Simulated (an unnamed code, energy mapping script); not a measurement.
# CuH2O2 monolayer: exchange couplings from total energies, part 2 of 2

Wanted: the magnetic order of CuH2O2 monolayer, its couplings and an estimate of its ordering temperature, by LDA+U (9 eV).

LDA with U = 9 eV on Cu d, ortho-atomic projectors; plane waves, U on orthogonalised atomic orbitals unless named otherwise, collinear spin, no spin–orbit coupling.

So far. Step 3 (Parallel start in cell A (20 atoms)): The run ends ferromagnetic. Step 4 (Order 2: compensated +−+−, cell A of 20 atoms): The run ends antiferromagnetic, 6.78 meV a magnetic atom above the parallel order of its cell.

## Step 5: Compensated +−−+ start in cell A (20 atoms)

This order reverses 2 of the 2 neighbours at 2.96 Å, 0 of the 2 neighbours at 3.36 Å and 2 of the 2 neighbours at 3.47 Å, counted for an average magnetic atom.

input.yaml reads:

```yaml
crystal:
  lattice:
    - [5.101347, 2.953667, 0.0]
    - [-0.285296, 5.907334, 0.0]
    - [0.0, 0.0, 20.212658]
  atoms:
    - { symbol: Cu, position: [0.715393, 0.87098775, 0.459876], spin: 1.0 }
    - { symbol: Cu, position: [0.715393, 0.37098775, 0.459876], spin: -1.0 }
    - { symbol: O, position: [0.738151, 0.118166, 0.393905] }
    - { symbol: O, position: [0.738151, 0.618166, 0.393905] }
    - { symbol: O, position: [0.788375, 0.078766, 0.522977] }
    - { symbol: O, position: [0.788375, 0.578766, 0.522977] }
    - { symbol: O, position: [0.288375, 0.078766, 0.477023] }
    - { symbol: O, position: [0.288375, 0.578766, 0.477023] }
    - { symbol: Cu, position: [0.215393, 0.37098775, 0.540124], spin: -1.0 }
    - { symbol: Cu, position: [0.215393, 0.87098775, 0.540124], spin: 1.0 }
    - { symbol: H, position: [0.195528, 0.1021755, 0.43547] }
    - { symbol: H, position: [0.195528, 0.6021755, 0.43547] }
    - { symbol: O, position: [0.238151, 0.118166, 0.606095] }
    - { symbol: O, position: [0.238151, 0.618166, 0.606095] }
    - { symbol: H, position: [0.071031, 0.196173, 0.628945] }
    - { symbol: H, position: [0.071031, 0.696173, 0.628945] }
    - { symbol: H, position: [0.695528, 0.1021755, 0.56453] }
    - { symbol: H, position: [0.695528, 0.6021755, 0.56453] }
    - { symbol: H, position: [0.571031, 0.196173, 0.371055] }
    - { symbol: H, position: [0.571031, 0.696173, 0.371055] }
magnetization:
  spin_polarized: true
kpoints:
  mp_grid: { grid: [5, 5, 1] }
hamiltonian:
  xc: lda
  hubbard:
    sites:
      - { species: Cu, l: d, u_eff: 9.0 }
      - { site: 0, l: d, u_eff: 9.0, starting_ns: [{ spin: up, occupation_matrix: cu1_major }, { spin: down, occupation_matrix: cu1_minor }] }
      - { site: 1, l: d, u_eff: 9.0, starting_ns: [{ spin: up, occupation_matrix: cu1_minor }, { spin: down, occupation_matrix: cu1_major }] }
      - { site: 8, l: d, u_eff: 9.0, starting_ns: [{ spin: up, occupation_matrix: cu5_minor }, { spin: down, occupation_matrix: cu5_major }] }
      - { site: 9, l: d, u_eff: 9.0, starting_ns: [{ spin: up, occupation_matrix: cu5_major }, { spin: down, occupation_matrix: cu5_minor }] }
    projectors: ortho-atomic
    occupation_matrices:
      cu1_major:
        matrix:
          - [0.997, 0.0, 0.0, 0.002, 0.0]
          - [0.0, 0.998, 0.0, -0.001, 0.0]
          - [0.0, 0.0, 0.995, -0.001, 0.0]
          - [0.002, -0.001, -0.001, 0.993, 0.0]
          - [0.0, 0.0, 0.0, 0.0, 0.998]
      cu1_minor:
        matrix:
          - [0.996, -0.001, 0.025, 0.003, -0.002]
          - [-0.001, 0.998, 0.019, 0.0, -0.002]
          - [0.025, 0.019, 0.387, -0.028, 0.05]
          - [0.003, 0.0, -0.028, 0.991, 0.002]
          - [-0.002, -0.002, 0.05, 0.002, 0.994]
      cu5_major:
        matrix:
          - [0.997, 0.0, 0.0, 0.002, 0.0]
          - [0.0, 0.998, 0.0, 0.001, 0.0]
          - [0.0, 0.0, 0.995, 0.001, 0.0]
          - [0.002, 0.001, 0.001, 0.993, 0.0]
          - [0.0, 0.0, 0.0, 0.0, 0.998]
      cu5_minor:
        matrix:
          - [0.996, 0.001, -0.025, 0.003, -0.002]
          - [0.001, 0.998, 0.019, 0.0, 0.002]
          - [-0.025, 0.019, 0.387, 0.028, -0.05]
          - [0.003, 0.0, 0.028, 0.991, 0.002]
          - [-0.002, 0.002, -0.05, 0.002, 0.994]
scf:
  occupations: { method: fermi_dirac, width: 0.05 }
output:
  eigenvalues: true
```

Started as:

```console
$ dft run input.yaml --threads 4 --pin off --max-ram 8192MiB --backend cpu --events-out ev --progress --plain --runs-dir out
```

Numbers of over 12 decimals in the logs are rounded to 6 here.

Output:

```text
[...]
Crystal: 20 atoms, lattice volume = 626.148 Å³
Basis set: ecut = 420 eV, 12217 PW (Γ)
Bands: 88, of which v1, the nominal top of the filled ones, is band 66 counted from 1 (65 counted from 0)
Symmetry: 2 space group operations
[...]
k-points: 13 of 25 (time reversal used)
[...]
Starting moments: Σ|m| = 4 μB on 4 of 20 sites
[...]
k-point 1 ↑: bands = [... 62 lower, -4.1353, -4.0920, -3.4064, -3.3639, -1.0811, -1.0316, 0.2210, 1.2302, ... 18 higher]
  k-point 2 ↑: bands = [... 62 lower, -4.2512, -4.0919, -3.6080, -3.5889, -1.2865, -1.1886, 1.0749, 1.8795, ... 18 higher]
  k-point 12 ↓: bands = [... 62 lower, -3.9286, -3.9134, -3.4393, -3.3921, -1.0591, -1.0408, 1.7429, 1.8153, ... 18 higher]
Occupation matrices written to <dir>
[key lines of the parts left out:]
SCF converged after 21 iterations
Magnetization: 0.0000 μB (66.0000 up, 66.0000 down)
Free energy (F): -30777.368898 eV
Fermi energy:    -2.270873 eV
```

The job ended after 62 s (4 threads of Arm Neoverse V1, shared host; peak memory 2 GiB; 4 min of CPU time).

The run ends antiferromagnetic, 6.95 meV a magnetic atom above the parallel order of its cell.

## Step 6: Uncompensated +++− start in cell A (20 atoms)

This order reverses 1 of the 2 neighbours at 2.96 Å, 1 of the 2 neighbours at 3.36 Å and 1 of the 2 neighbours at 3.47 Å, counted for an average magnetic atom.

Changes to input.yaml since step 5:

```diff
@@ -7,3 +7,3 @@
     - { symbol: Cu, position: [0.715393, 0.87098775, 0.459876], spin: 1.0 }
-    - { symbol: Cu, position: [0.715393, 0.37098775, 0.459876], spin: -1.0 }
+    - { symbol: Cu, position: [0.715393, 0.37098775, 0.459876], spin: 1.0 }
     - { symbol: O, position: [0.738151, 0.118166, 0.393905] }
@@ -14,4 +14,4 @@
     - { symbol: O, position: [0.288375, 0.578766, 0.477023] }
-    - { symbol: Cu, position: [0.215393, 0.37098775, 0.540124], spin: -1.0 }
-    - { symbol: Cu, position: [0.215393, 0.87098775, 0.540124], spin: 1.0 }
+    - { symbol: Cu, position: [0.215393, 0.37098775, 0.540124], spin: 1.0 }
+    - { symbol: Cu, position: [0.215393, 0.87098775, 0.540124], spin: -1.0 }
     - { symbol: H, position: [0.195528, 0.1021755, 0.43547] }
@@ -36,5 +36,5 @@
       - { site: 0, l: d, u_eff: 9.0, starting_ns: [{ spin: up, occupation_matrix: cu1_major }, { spin: down, occupation_matrix: cu1_minor }] }
-      - { site: 1, l: d, u_eff: 9.0, starting_ns: [{ spin: up, occupation_matrix: cu1_minor }, { spin: down, occupation_matrix: cu1_major }] }
-      - { site: 8, l: d, u_eff: 9.0, starting_ns: [{ spin: up, occupation_matrix: cu5_minor }, { spin: down, occupation_matrix: cu5_major }] }
-      - { site: 9, l: d, u_eff: 9.0, starting_ns: [{ spin: up, occupation_matrix: cu5_major }, { spin: down, occupation_matrix: cu5_minor }] }
+      - { site: 1, l: d, u_eff: 9.0, starting_ns: [{ spin: up, occupation_matrix: cu1_major }, { spin: down, occupation_matrix: cu1_minor }] }
+      - { site: 8, l: d, u_eff: 9.0, starting_ns: [{ spin: up, occupation_matrix: cu5_major }, { spin: down, occupation_matrix: cu5_minor }] }
+      - { site: 9, l: d, u_eff: 9.0, starting_ns: [{ spin: up, occupation_matrix: cu5_minor }, { spin: down, occupation_matrix: cu5_major }] }
     projectors: ortho-atomic
```

Output:

```text
[...]
Crystal: 20 atoms, lattice volume = 626.148 Å³
Basis set: ecut = 420 eV, 12217 PW (Γ)
Bands: 88, of which v1, the nominal top of the filled ones, is band 66 counted from 1 (65 counted from 0)
Symmetry: 1 space group operations
[...]
k-points: 13 of 25 (time reversal used)
[...]
Starting moments: Σ|m| = 4 μB on 4 of 20 sites
[...]
k-point 1 ↑: bands = [... 62 lower, -4.2226, -4.1504, -3.5918, -3.3830, -3.2809, -1.0519, 0.1976, 1.2074, ... 18 higher]
  k-point 2 ↑: bands = [... 62 lower, -4.3678, -4.2181, -3.6853, -3.6531, -3.6061, -1.2331, 1.0535, 1.8534, ... 18 higher]
  k-point 12 ↓: bands = [... 62 lower, -3.8675, -3.8063, -3.4040, -1.1666, -1.0441, -0.8961, 1.7667, 1.8417, ... 18 higher]
Occupation matrices written to <dir>
[key lines of the parts left out:]
SCF converged after 20 iterations
Magnetization: 2.0000 μB (67.0000 up, 65.0000 down)
Free energy (F): -30777.381735 eV
Fermi energy:    -2.184965 eV
```

Elapsed: 1.7 min, on 4 threads; peak memory 2.1 GiB.

The run ends ferrimagnetic, 3.74 meV a magnetic atom above the parallel order of its cell.

## Step 7: Run 5 (parallel; cell B, 10 atoms)

A new cell needs its own zero of energy.

input.yaml reads:

```yaml
crystal:
  lattice:
    - [5.243995, 0.0, 0.0]
    - [-0.142648, 2.953667, 0.0]
    - [0.0, 0.0, 20.212658]
  atoms:
    - { symbol: Cu, position: [0.715393, 0.4573685, 0.459876], spin: 1.0 }
    - { symbol: O, position: [0.738151, 0.974483, 0.393905] }
    - { symbol: O, position: [0.788375, 0.945907, 0.522977] }
    - { symbol: O, position: [0.288375, 0.445907, 0.477023] }
    - { symbol: Cu, position: [0.215393, 0.9573685, 0.540124], spin: 1.0 }
    - { symbol: H, position: [0.195528, 0.399879, 0.43547] }
    - { symbol: O, position: [0.238151, 0.474483, 0.606095] }
    - { symbol: H, position: [0.071031, 0.463377, 0.628945] }
    - { symbol: H, position: [0.695528, 0.899879, 0.56453] }
    - { symbol: H, position: [0.571031, 0.963377, 0.371055] }
magnetization:
  spin_polarized: true
kpoints:
  mp_grid: { grid: [5, 9, 1] }
hamiltonian:
  xc: lda
  hubbard:
    sites:
      - { species: Cu, l: d, u_eff: 9.0 }
      - { site: 0, l: d, u_eff: 9.0, starting_ns: [{ spin: up, occupation_matrix: cu1_major }, { spin: down, occupation_matrix: cu1_minor }] }
      - { site: 4, l: d, u_eff: 9.0, starting_ns: [{ spin: up, occupation_matrix: cu5_major }, { spin: down, occupation_matrix: cu5_minor }] }
    projectors: ortho-atomic
    occupation_matrices:
      cu1_major:
        matrix:
          - [0.997, 0.0, 0.0, 0.002, 0.0]
          - [0.0, 0.998, 0.0, -0.001, 0.0]
          - [0.0, 0.0, 0.995, -0.001, 0.0]
          - [0.002, -0.001, -0.001, 0.993, 0.0]
          - [0.0, 0.0, 0.0, 0.0, 0.998]
      cu1_minor:
        matrix:
          - [0.996, -0.001, 0.025, 0.003, -0.002]
          - [-0.001, 0.998, 0.019, 0.0, -0.002]
          - [0.025, 0.019, 0.387, -0.028, 0.05]
          - [0.003, 0.0, -0.028, 0.991, 0.002]
          - [-0.002, -0.002, 0.05, 0.002, 0.994]
      cu5_major:
        matrix:
          - [0.997, 0.0, 0.0, 0.002, 0.0]
          - [0.0, 0.998, 0.0, 0.001, 0.0]
          - [0.0, 0.0, 0.995, 0.001, 0.0]
          - [0.002, 0.001, 0.001, 0.993, 0.0]
          - [0.0, 0.0, 0.0, 0.0, 0.998]
      cu5_minor:
        matrix:
          - [0.996, 0.001, -0.025, 0.003, -0.002]
          - [0.001, 0.998, 0.019, 0.0, 0.002]
          - [-0.025, 0.019, 0.387, 0.028, -0.05]
          - [0.003, 0.0, 0.028, 0.991, 0.002]
          - [-0.002, 0.002, -0.05, 0.002, 0.994]
scf:
  occupations: { method: fermi_dirac, width: 0.05 }
output:
  eigenvalues: true
```

Output:

```text
[...]
Crystal: 10 atoms, lattice volume = 313.074 Å³
Basis set: ecut = 420 eV, 6069 PW (Γ)
Bands: 44, of which v1, the nominal top of the filled ones, is band 33 counted from 1 (32 counted from 0)
Symmetry: 2 space group operations
[...]
k-points: 23 of 45 (time reversal used)
[...]
Starting moments: Σ|m| = 2 μB on 2 of 10 sites
[...]
k-point 1 ↑: bands = [... 29 lower, -4.6105, -4.3102, -4.2926, -3.3399, -3.3294, 0.1764, 1.1845, 2.8632, ... 7 higher]
  k-point 2 ↑: bands = [... 29 lower, -4.9278, -4.6469, -4.4360, -3.7762, -3.7441, 1.0354, 1.8086, 3.4400, ... 7 higher]
  k-point 22 ↓: bands = [... 29 lower, -4.4145, -3.8191, -3.7374, -0.9377, -0.9072, 1.3416, 1.9725, 2.8408, ... 7 higher]
Occupation matrices written to <dir>
[key lines of the parts left out:]
SCF converged after 17 iterations
Magnetization: 2.0000 μB (34.0000 up, 32.0000 down)
Free energy (F): -15388.698295 eV
Fermi energy:    -2.159022 eV
```

Wall time 32 s (4 threads); peak memory 0.93 GiB; 2.1 min of CPU time.

The run ends ferromagnetic. For each magnetic atom its energy differs from the parallel run of the first cell by 0.03 meV, an error that one common reference would have brought in.

## Step 8: Run 6 (compensated +−; cell B, 10 atoms)

This order reverses 0 of the 2 neighbours at 2.96 Å, 2 of the 2 neighbours at 3.36 Å and 2 of the 2 neighbours at 3.47 Å, counted for an average magnetic atom.

Changes to input.yaml since step 7:

```diff
@@ -10,3 +10,3 @@
     - { symbol: O, position: [0.288375, 0.445907, 0.477023] }
-    - { symbol: Cu, position: [0.215393, 0.9573685, 0.540124], spin: 1.0 }
+    - { symbol: Cu, position: [0.215393, 0.9573685, 0.540124], spin: -1.0 }
     - { symbol: H, position: [0.195528, 0.399879, 0.43547] }
@@ -26,3 +26,3 @@
       - { site: 0, l: d, u_eff: 9.0, starting_ns: [{ spin: up, occupation_matrix: cu1_major }, { spin: down, occupation_matrix: cu1_minor }] }
-      - { site: 4, l: d, u_eff: 9.0, starting_ns: [{ spin: up, occupation_matrix: cu5_major }, { spin: down, occupation_matrix: cu5_minor }] }
+      - { site: 4, l: d, u_eff: 9.0, starting_ns: [{ spin: up, occupation_matrix: cu5_minor }, { spin: down, occupation_matrix: cu5_major }] }
     projectors: ortho-atomic
```

Output:

```text
[...]
Crystal: 10 atoms, lattice volume = 313.074 Å³
Basis set: ecut = 420 eV, 6069 PW (Γ)
Bands: 44, of which v1, the nominal top of the filled ones, is band 33 counted from 1 (32 counted from 0)
Symmetry: 1 space group operations
[...]
k-points: 23 of 45 (time reversal used)
[...]
Starting moments: Σ|m| = 2 μB on 2 of 10 sites
[...]
k-point 1 ↑: bands = [... 29 lower, -4.4087, -4.1777, -4.1032, -3.3271, -0.9540, 0.2337, 1.2401, 2.8907, ... 7 higher]
  k-point 2 ↑: bands = [... 29 lower, -4.7816, -4.3486, -4.2923, -3.7224, -1.2324, 1.0901, 1.8720, 3.4741, ... 7 higher]
  k-point 22 ↓: bands = [... 29 lower, -4.4725, -4.0069, -3.8636, -3.3077, -0.9246, 1.2965, 1.9293, 2.7979, ... 7 higher]
Occupation matrices written to <dir>
[key lines of the parts left out:]
SCF converged after 22 iterations
Magnetization: -0.0000 μB (33.0000 up, 33.0000 down)
Free energy (F): -15388.695809 eV
Fermi energy:    -2.156909 eV
```

It took 44 s on 4 threads; peak memory 0.94 GiB.

The run ends antiferromagnetic, 1.24 meV a magnetic atom above the parallel order of its cell.

## Step 9: The fit

Each energy difference is a sum of couplings weighted by the pairs that the order reverses. A few near shells are fitted to the differences by least squares. Energies are those extrapolated to zero occupation width, not the free energies F.

Energies from the parallel order of the same cell:

| order | atoms | energy (meV a magnetic atom) | moments (μB) | moments kept as typed | opposed neighbours at 2.96, 3.36, 3.47 Å |
| --- | --- | --- | --- | --- | --- |
| parallel in cell A | 20 | 0.00 | 0.66 | yes | 0, 0, 0 |
| compensated +−+− in cell A | 20 | 6.78 | 0.66 | yes | 2, 2, 0 |
| compensated +−−+ in cell A | 20 | 6.95 | 0.66 | yes | 2, 0, 2 |
| uncompensated +++− in cell A | 20 | 3.74 | 0.66 | yes | 1, 1, 1 |
| parallel in cell B | 10 | 0.00 | 0.66 | yes | 0, 0, 0 |
| compensated +− in cell B | 10 | 1.24 | 0.66 | yes | 0, 2, 2 |

Fitted to E = −Σ J e·e over ordered pairs of unit vectors (J > 0 favours parallel moments):

```
 pair  distance (Å)  neighbours  J (meV)
Cu–Cu          2.96           2     1.56
Cu–Cu          3.36           2    0.134
Cu–Cu          3.47           2    0.177
```

Limits of this fit: near shells that these orders cannot separate enter the values.

## Step 10: Comparison

The first set of orders, under LDA+U (1.5 eV), took 29 min of CPU time summed over its finished orders (seed run apart), these 25 min.

```csv
quantity,this set,first set
"J at 2.96 Å, meV",1.56,1.18
"J at 3.36 Å, meV",0.134,0.488
"J at 3.47 Å, meV",0.177,0.715
```

The coupling that led in the first set goes from 1.18 to 1.56 meV.

## Step 11: Summary of results

| Item | Value |
| --- | --- |
| lowest order tried | parallel |
| largest fitted value (a combination of shells), Cu–Cu at 2.96 Å | 1.56 meV |

In words: Of the orders tried, CuH2O2 monolayer prefers parallel moments under LDA+U (9 eV). The coupling at 2.96 Å is 1.3 times that of the first set, at 0.87 times the CPU time. The largest fitted coupling is the Cu–Cu pair at 2.96 Å, ferromagnetic at 1.6 meV, across a ligand at about 96°. A ferromagnetic sign on a path near 90° is what the Goodenough–Kanamori rules expect, though these runs do not test the mechanism. The orders also reverse pairs at 5.24, 5.30 and 5.50 Å, which are not fitted, so the fitted values hold their part too. No fitted order reverses the pairs at 5.89 Å, so their coupling is unknown and is set to zero in the model. The 4 differences hold only 3 independent equations for a pair model, so the fit of 3 couplings has none to spare and its small miss tests the pair form alone. In the fitted orders moments change by up to 0.56 % against the parallel run of the same cell, so their size stays put. With a near shell that the orders cannot separate, no temperature is given.

[Logs and program files are shortened in this print: banners, set-up blocks, solver, clock and traceback lines can be left out without a mark of their own.]

[Logs are printed without paths, hosts, clocks, repeated set-up lines and the standing remarks that a program may print on its own settings, such as how far it seeks lower states.]

[Hosts, paths, dates, database ids (printed as entryN), source tags and the programs' standing remarks are cut or masked in the printed files.]

[Where a cell is said to come from a database of computed structures, the database is the Materials Project.]
